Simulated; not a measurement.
# Calculated records

## Nb (Im-3m): phonon-mediated transition temperature

The structure is cubic, space group Im-3m (No. 229). Conventional cell: a = 3.309 Å, b = 3.309 Å, c = 3.309 Å, α = 90.00°, β = 90.00°, γ = 90.00°. Nb has 8 Nb at 2.87 Å nearest.

```xyz
1
Lattice="-1.6545 1.6545 1.6545 1.6545 -1.6545 1.6545 1.6545 1.6545 -1.6545" Properties=species:S:1:pos:R:3 pbc="T T T"
Nb    0.0000    0.0000    0.0000
```

- method: DFT PBE, scalar-relativistic, plane waves, PAW; PAW set soft_1
- program: unnamed code
- settings of one run: cutoff 420 eV, 24×24×24 k-mesh, Methfessel-Paxton occupations, smearing width 0.2 eV, 32×32×32 scattering mesh, 6×6×6 q-mesh, PAW set soft 1
- cost: 8 runs, 28 min in all on 8 threads of Arm Neoverse V1, shared host (the runs of this entry)
- notes: The program’s warnings: eigensolver not converged. The run’s transport test calls it not converged in the mesh. μ* is a typed number, phonons are harmonic, and spin fluctuations are left out; at μ* = 0.13 McMillan’s formula turns 1 % in λ into about 1.1 % in Tc.
- meshes: q 6×6×6, k 24×24×24, scattering 32×32×32
- coupling constant λ: 1.40
- log mean phonon energy ħω_log: 11.9 meV
- Allen–Dynes Tc at μ* = 0.1: 16.5 K
- Allen–Dynes Tc at μ* = 0.13: 14.7 K
- anisotropic Eliashberg Tc at μ* = 0.1: 16.9 K
- anisotropic Eliashberg Tc at μ* = 0.13: 14.7 K

In the last run (PBE, q 6×6×6, k 24×24×24, scattering 32×32×32), with λ = 1.4 and ħω_log = 11.9 meV, Tc at μ* = 0.13 is 13 K by McMillan's formula, 15 K by Allen and Dynes's and 15 K by the anisotropic Eliashberg equations. Raising μ* from 0.10 to 0.16 lowers the Allen–Dynes value from 16 to 13 K.

[Logs are printed without paths, hosts, clocks, repeated set-up lines and the standing remarks that a program may print on its own settings, such as how far it seeks lower states.]

[Hosts, paths, dates, database ids (printed as entryN), source tags and the programs' standing remarks are cut or masked in the printed files.]
